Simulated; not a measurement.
# The energy per atom of InOF (Fddd)

Aim: the relaxed structure and energy per atom of InOF (Fddd), a reference for formation energies.

Program: an electronic-structure code. Level of theory: plane-wave PAW DFT, r2SCAN; relaxation of a reference phase for chemical potentials; PAW set soft_1. Results are calculated unless marked as measured.

**1. Set-up**

The structure is orthorhombic, space group Fddd (No. 70). Conventional cell: a = 7.065 Å, b = 8.407 Å, c = 10.239 Å, α = 90.00°, β = 90.00°, γ = 90.00°. Nearest to In lie 2 F at 2.14 Å and 4 O at 2.15 to 2.19 Å. O has 4 In at 2.15 to 2.19 Å nearest. Nearest to F lie 2 In at 2.14 Å. Farther neighbours and most contacts between anions are not listed.

**2. Reference phase**

Lattice and positions are set free, within the symmetry that the program keeps.

File r2scan/input.yaml:

```yaml
crystal:
  lattice:
    - [0.0, 4.2036372, 5.1193264]
    - [3.5325838, 0.0, 5.1193264]
    - [3.5325838, 4.2036372, 0.0]
  atoms:
    - { symbol: In, position: [0.799787, 0.200213, 0.799787] }
    - { symbol: In, position: [0.200213, 0.799787, 0.200213] }
    - { symbol: In, position: [0.450213, 0.049787, 0.450213] }
    - { symbol: In, position: [0.049787, 0.450213, 0.049787] }
    - { symbol: O, position: [0.1365635, 0.1365635, 0.8634365] }
    - { symbol: O, position: [0.3865635, 0.3865635, 0.1134365] }
    - { symbol: O, position: [0.1134365, 0.1134365, 0.3865635] }
    - { symbol: O, position: [0.8634365, 0.8634365, 0.1365635] }
    - { symbol: F, position: [0.625, 0.625, 0.625] }
    - { symbol: F, position: [0.625, 0.625, 0.125] }
    - { symbol: F, position: [0.625, 0.125, 0.625] }
    - { symbol: F, position: [0.125, 0.625, 0.625] }
basis:
  ecutwfc: 500
  xc_grid: 2
hamiltonian:
  xc: r2scan
  pseudopotentials: { kind: paw, paw: { folder: soft_1 } }
kpoints:
  mp_grid: { grid: [6, 6, 6] }
scf:
  occupations: { method: fermi_dirac, width: 0.01 }
  max_iter: 150
output:
  forces: true
  stress: true
relax:
  f_tol: 0.01
  max_steps: 60
  cell: {}
checkpoint:
  write: "../r2scan.run"
  compress: false
  write_wavefunctions: false
  write_every: 100000
```

On the command line:

```
$ dft run input.yaml --threads 4 --pin off --max-ram 6594MiB --backend cpu --events-out ev --progress --plain --runs-dir out
```

Numbers of over 12 decimals in the logs are rounded to 6 here.

What it wrote:

```text
[... repeated set-up lines and file paths are left out, and long positions are rounded to six places ...]
Engine: dft, aarch64-unknown-linux-gnu
Pseudopotentials: kind: paw
Pseudopotential: In, paw, valence charge 13, recommended cutoff 500 eV (meta_gga), soft_1/In.paw
Pseudopotential: O, paw, valence charge 6, recommended cutoff 500 eV (meta_gga), soft_1/O.paw
Pseudopotential: F, paw, valence charge 7, recommended cutoff 500 eV (meta_gga), soft_1/F.paw
Functional definition: r2SCAN
  parameter k0 = 0.174
  parameter k1 = 0.065
  parameter a1 = 4.9479
  exchange = r2scan_x(k0 = k0, k1 = k1, a1 = a1)
  correlation = r2scan_c
Crystal: 12 atoms, lattice volume = 152.041 Å³
Basis set: ecut = 500 eV, 3845 PW (Γ), exchange–correlation on 100×96×90 points (8 copies of the dense FFT grid, shifted against one another)
Bands: 64, of which v1, the nominal top of the filled ones, is band 52 counted from 1 (51 counted from 0)
Symmetry: 8 space group operations
Space group: Fddd (ITA 70), of the structure as read, at distance tolerance 5.3e-5 Å
k-points: 46 of 216
Non-local potential: In, projectors of the file, l = 0: 2, l = 1: 2, l = 2: 2, l = 3: 1
Non-local potential: O, projectors of the file, l = 0: 2, l = 1: 2, l = 2: 1
Non-local potential: F, projectors of the file, l = 0: 2, l = 1: 2, l = 2: 1
PAW form: soft (Blöchl's): semilocal exchange-correlation on the pseudo side does not see the compensation charge
PAW frozen core: In, regenerated for the run's functional (the file was generated under x = pbe(κ = 0.804, μ = 0.219515), c = pbe(β = 0.066725))
PAW frozen core: O, regenerated for the run's functional (the file was generated under x = pbe(κ = 0.804, μ = 0.219515), c = pbe(β = 0.066725))
PAW frozen core: F, regenerated for the run's functional (the file was generated under x = pbe(κ = 0.804, μ = 0.219515), c = pbe(β = 0.066725))
PAW one-centre angular grid: In, 590 points (default); XC on 160 Gauss nodes
PAW one-centre angular grid: O, 302 points (default); XC on 160 Gauss nodes
PAW one-centre angular grid: F, 302 points (default); XC on 160 Gauss nodes
Initial density: superposition of atomic densities (chi_scale 0.1, normalization cell, long waves kept (reshape's long-wave potential 0.21 eV rms))
Initial wavefunctions: pseudopotential atomic-orbital guess
Functional: x = r2scan, c = r2scan; τ floored in thin density (d = 2e-4 eV/Å³)
SCF iter   1: F=—  HF=-27978.695340 eV  |F-HF|=—  |Δ(HF+E_count)|=         —  Δρ=1.74e-1  dr2=4.78e1  dr2_τ=1.49e0  ethr=3.10e-3  ⟨swp⟩=6.0  Hψ=11336  notcnv=0  defer=6
preconditioner: auto → Resta (q_TF=auto, 2.561 Å⁻¹)  ε∞=3.8  [insulator: Δε(μ)=0.032 eV  Ē_g=18.366 eV  σ=0.010 eV  W_gap=0.63  n_scr=44 (ndim 8)  ℏωp=30.7 eV  f_vac=0.013  D(μ)=0.99/eV (n_scr^D=0)  ε∞_Penn≈3.8]
SCF iter   2: F=—  HF=-27967.962845 eV  |F-HF|=—  |Δ(HF+E_count)|=    1.07e1  Δρ=7.19e-2  dr2=4.97e0  dr2_τ=9.07e-1  ethr=3.10e-3  ⟨swp⟩=4.0  Hψ=6977  notcnv=0  defer=345
SCF iter   3: F=—  HF=-27966.942873 eV  |F-HF|=—  |Δ(HF+E_count)|=    1.02e0  Δρ=2.78e-2  dr2=1.44e0  dr2_τ=4.50e-2  ethr=3.10e-3  ⟨swp⟩=2.0  Hψ=5805  notcnv=0  defer=175
automatic band count: iteration 3 solves 60 bands in place of 64: the levels show a gap, and the empty bands left out lie too high to hold charge; the band table lists the bands solved (type scf.n_extra_bands for more)
SCF iter   4: F=—  HF=-27966.562833 eV  |F-HF|=—  |Δ(HF+E_count)|=   3.80e-1  Δρ=8.08e-3  dr2=2.00e-1  dr2_τ=2.49e-3  ethr=1.38e-3  ⟨swp⟩=3.6  Hψ=5836  notcnv=0  defer=175
SCF iter   5: F=—  HF=-27966.498549 eV  |F-HF|=—  |Δ(HF+E_count)|=   6.43e-2  Δρ=1.74e-3  dr2=1.28e-2  dr2_τ=1.70e-4  ethr=1.92e-4  ⟨swp⟩=3.0  Hψ=4844  notcnv=0  defer=175
SCF iter   6: F=—  HF=-27966.496254 eV  |F-HF|=—  |Δ(HF+E_count)|=   2.29e-3  Δρ=8.81e-4  dr2=1.07e-3  dr2_τ=9.85e-5  ethr=1.23e-5  ⟨swp⟩=3.3  Hψ=4733  notcnv=0  defer=173
SCF iter   7: F=—  HF=-27966.496168 eV  |F-HF|=—  |Δ(HF+E_count)|=   8.59e-5  Δρ=4.41e-4  dr2=2.01e-4  dr2_τ=2.07e-5  ethr=1.03e-6  ⟨swp⟩=2.0  Hψ=5032  notcnv=0  defer=173
SCF iter   8: F=—  HF=-27966.496137 eV  |F-HF|=—  |Δ(HF+E_count)|=   3.15e-5  Δρ=7.67e-5  dr2=9.60e-6  dr2_τ=6.13e-7  ethr=1.93e-7  ⟨swp⟩=2.0  Hψ=4979  notcnv=0  defer=173
SCF iter   9: F=—  HF=-27966.496175 eV  |F-HF|=—  |Δ(HF+E_count)|=   3.84e-5  Δρ=1.55e-5  dr2=3.85e-7  dr2_τ=2.85e-8  ethr=9.23e-9  ⟨swp⟩=2.6  Hψ=4364  notcnv=0  defer=173
SCF iter  10: F=-27966.496175 eV  HF=-27966.496175 eV  |F-HF|=4.35e-9  |Δ(HF+E_count)|=   2.04e-7  Δρ=2.33e-6  dr2=9.90e-9  dr2_τ=4.46e-10  ethr=9.62e-11  ⟨swp⟩=4.0  Hψ=8933  notcnv=0
SCF 1 converged in 10 iterations: F = -27966.496175 eV  dr2 = 9.90e-9
  greatest PAW one-centre occupation: 0.990 electrons in one spin orbital (limit 2), on the In atom at site 2 (counted from 0), in its partial waves of l = 2
relax step   1: F+E_penalty+E_count = -27966.49617544 eV  Δ(F+E_penalty+E_count) = +0.000e0 eV  max|allowed force component| = 2.958e-2 eV/Å  Δτ_max = 0.0000 Å  P = -0.549 GPa  Ω = 152.041 Å³  (10 SCF iters, dr2 threshold 1.00e-7 eV, accepted)
[... the SCF cycles and remarks between the steps are left out from here to the last step ...]
relax step   2: F+E_penalty+E_count = -27966.49746989 eV  Δ(F+E_penalty+E_count) = -1.294e-3 eV  max|allowed force component| = 7.232e-3 eV/Å  Δτ_max = 0.0009 Å  P = +0.021 GPa  Ω = 151.508 Å³  energy of the carried Pulay correction = +3.570e-4 eV  (5 SCF iters, dr2 threshold 8.58e-7 eV, accepted)
Initial wavefunctions: pseudopotential atomic-orbital guess (no wavefunctions were taken with the density)
iter 1 solved again at ethr=1.04e-8 eV; its pass at ethr=3.10e-3 eV (dr2=1.08e-5 eV) is discarded
SCF iter   1: F=—  HF=-27966.497072 eV  |F-HF|=—  |Δ(HF+E_count)|=         —  Δρ=2.07e-5  dr2=4.57e-7  dr2_τ=1.28e-7  ethr=1.04e-8  ⟨swp⟩=3.9  Hψ=21137  notcnv=0
SCF iter   2: F=—  HF=-27966.497102 eV  |F-HF|=—  |Δ(HF+E_count)|=   3.07e-5  Δρ=1.21e-5  dr2=1.84e-7  dr2_τ=1.99e-8  ethr=4.39e-10  ⟨swp⟩=1.5  Hψ=3577  notcnv=0
SCF iter   3: F=—  HF=-27966.497103 eV  |F-HF|=—  |Δ(HF+E_count)|=   8.19e-8  Δρ=4.87e-6  dr2=3.54e-8  dr2_τ=3.87e-9  ethr=1.77e-10  ⟨swp⟩=2.8  Hψ=5316  notcnv=0
SCF iter   4: F=—  HF=-27966.497103 eV  |F-HF|=—  |Δ(HF+E_count)|=  8.22e-10  Δρ=1.38e-6  dr2=2.72e-9  dr2_τ=2.98e-10  ethr=3.40e-11  ⟨swp⟩=2.0  Hψ=5150  notcnv=0
SCF iter   5: F=—  HF=-27966.497103 eV  |F-HF|=—  |Δ(HF+E_count)|=  3.38e-10  Δρ=6.08e-7  dr2=3.23e-10  dr2_τ=3.27e-11  ethr=2.62e-12  ⟨swp⟩=2.0  Hψ=3798  notcnv=0
SCF iter   6: F=-27966.497103 eV  HF=-27966.497103 eV  |F-HF|=2.18e-11  |Δ(HF+E_count)|=  4.37e-11  Δρ=1.21e-7  dr2=1.44e-11  dr2_τ=1.70e-12  ethr=1.00e-12  ⟨swp⟩=4.0  Hψ=9049  notcnv=0
SCF 3 converged in 6 iterations: F = -27966.497103 eV  dr2 = 1.44e-11
relax step   3: F+E_penalty+E_count = -27966.49710255 eV  Δ(F+E_penalty+E_count) = +3.673e-4 eV  max|allowed force component| = 7.256e-3 eV/Å  Δτ_max = 0.0000 Å  P = +0.023 GPa  Ω = 151.508 Å³  stress off target by 4.45e-2 GPa  SCF on the basis re-selected at this cell (its energy is not comparable with the rows above)  (6 SCF iters)
basis re-selected at this cell: Δ(F+E_penalty+E_count) = +3.673e-4 eV, ΔP = +0.002 GPa vs the last step (what re-selecting the basis moved, of the pressure what is left beyond the Pulay correction that the steps carried, after the strain that the cell walked [...]
SCF converged after 6 iterations
Free energy (F): -27966.497103 eV
Harris-Foulkes:  -27966.497103 eV  (|F-HF|=2.18e-11)
Internal energy: -27966.497103 eV  (E = F + TS)
E sigma→0 (E₀):  -27966.497103 eV
Fermi energy:    8.118166 eV
--- Per-component energies (eV) ---
  E_band       = -224.818886
  E_kinetic    = 2358.221923
  E_local      = -7378.829146  (includes V_loc(G=0)·N_el)
  E_nonlocal   = 1877.270722
  E_hartree    = 2862.632543
  E_xc         = -1106.639307
  E_vxc        = -1221.486173  (∫ρ·V_xc dr)
  E_paw        = -18456.072445  (= ΣΔE_a)
  E_vpaw       = -1667.794313  (= ΣTr[D̂ρ^β])
  E_aug_tail   = 0.001903  (compensation charges beyond the density's cutoff)
  E_vtau       = 82.530992  (kinetic-family band-sum trace: ∫τ·v_τ [+ j·A + Jᵃ·Aᵃ] dr)
  E_ewald      = -8126.692163
  E_core_change = 3.608867  (= ΣΔE_core)
  E_smearing   = -0.000000  (= −TS)
  E_closure    = 0.000000  (closes the sum)
  Σ components = -27966.497103   (vs F -27966.497103, Δ=0.00e0)
--- Forces (eV/Å), atoms counted from 1 ---
  atom   1  In     0.00000000    -0.00664752     0.00000000
  atom   2  In     0.00000000     0.00664752     0.00000000
  atom   3  In    -0.00000000     0.00664752    -0.00000000
  atom   4  In    -0.00000000    -0.00664752    -0.00000000
  atom   5  O      0.00000000    -0.00000000     0.00725555
  atom   6  O     -0.00000000    -0.00000000     0.00725555
  atom   7  O     -0.00000000     0.00000000    -0.00725555
  atom   8  O      0.00000000     0.00000000    -0.00725555
  atom   9  F      0.00000000    -0.00000000     0.00000000
  atom  10  F      0.00000000    -0.00000000     0.00000000
  atom  11  F      0.00000000    -0.00000000    -0.00000000
  atom  12  F      0.00000000    -0.00000000     0.00000000
  max |Σ_I F_I| component: 3.47e-18 eV/Å
--- Stress (GPa, compression-positive) ---
        0.044486       0.000000      -0.000000
        0.000000      -0.009734       0.000000
       -0.000000       0.000000       0.033731
  P = ⅓ Tr σ = 0.0228 GPa (0.228 kbar)
--- Relaxed structure (2 steps of the walk, 2 accepted, 1 SCFs on fresh bases) ---
  F+E_penalty+E_count = -27966.49710255 eV   max|allowed force component| = 7.256e-3 eV/Å   (the final SCF, on the basis selected at the relaxed cell)
  cell:  # Å, volume = 151.5081 Å³
    - [0.0, 4.199478, 5.112588]
    - [3.528334, 0.0, 5.112588]
    - [3.528334, 4.199478, 0.0]
  atoms:
    - { symbol: In, position: [0.799676, 0.200324, 0.799676] }
    - { symbol: In, position: [0.200324, 0.799676, 0.200324] }
    - { symbol: In, position: [0.450324, 0.049676, 0.450324] }
    - { symbol: In, position: [0.049676, 0.450324, 0.049676] }
    - { symbol: O, position: [0.136476, 0.136476, 0.863524] }
    - { symbol: O, position: [0.386476, 0.386476, 0.113524] }
    - { symbol: O, position: [0.113524, 0.113524, 0.386476] }
    - { symbol: O, position: [0.863524, 0.863524, 0.136476] }
    - { symbol: F, position: [0.625, 0.625000, 0.625000] }
    - { symbol: F, position: [0.625000, 0.625, 0.125000] }
    - { symbol: F, position: [0.625, 0.125, 0.625] }
    - { symbol: F, position: [0.125000, 0.625, 0.625000] }
```

Wall time 33 s (4 threads of Arm Neoverse V2, shared host); peak memory 0.93 GiB.

Step by step:

| step | energy less that of the first step (eV) | largest force component (eV/Å) | pressure (GPa) | volume (Å³) |
| --- | --- | --- | --- | --- |
| 1 | 0.0000 | 0.0296 | -0.55 | 152.04 |
| 2 | -0.0013 | 0.0072 | 0.02 | 151.51 |
| 3* | -0.0009 | 0.0073 | 0.02 | 151.51 |

Relaxation steps marked * repeat the geometry before them on a plane-wave basis chosen anew for their cell, so energy and pressure can jump there.

The run keeps the 8 symmetry operations that it works with, so distortions that break them were not tested.

| conventional cell, symmetrised | before | after | change |
| --- | --- | --- | --- |
| a (Å) | 7.065 | 7.057 | -0.1 % |
| b (Å) | 8.407 | 8.399 | -0.1 % |
| c (Å) | 10.239 | 10.225 | -0.1 % |
| volume (Å³/atom) | 12.67 | 12.63 | -0.4 % |

Final coordinates:

```xyz
12
Lattice="0.0000 4.1995 5.1126 3.5283 0.0000 5.1126 3.5283 4.1995 0.0000" Properties=species:S:1:pos:R:3 pbc="T T T"
In    3.5283    6.7164    5.1126
In    3.5283    1.6825    5.1126
In    1.7642    3.7823    2.5563
In    1.7642    0.4172    2.5563
O     3.5283    4.1995    1.3955
O     1.7642    2.0997    3.9518
O     1.7642    2.0997    1.1608
O     3.5283    4.1995    8.8297
F     4.4104    5.2493    6.3907
F     2.6463    3.1496    6.3907
F     2.6463    5.2493    3.8344
F     4.4104    3.1496    3.8344
```

This step gave:

```
energy per atom on the program's zero : -2330.5414 eV
```

The cell shrank by 0.4 % in volume.

**3. What came out**

```
formation energy from In (body-centred tetragonal), O (O2 molecule) and F (F2 molecule) : -2.297 eV/atom
volume per atom, start and end                                                          : 12.67 and 12.63 Å³
cell vectors at the end, lengths                                                        : 6.616, 6.212, 5.485 Å
```

What this shows: The cell shrank by 0.4 % in volume. The energy per atom is on the program's own zero and has a meaning only in differences between runs alike.

[Logs are printed without paths, hosts, clocks, repeated set-up lines and the standing remarks that a program may print on its own settings, such as how far it seeks lower states.]

[Elemental Th, Pa, Ac and Ra were run at their measured lattice, without relaxation.]

[Hosts, paths, dates, database ids (printed as entryN), source tags and the programs' standing remarks are cut or masked in the printed files.]
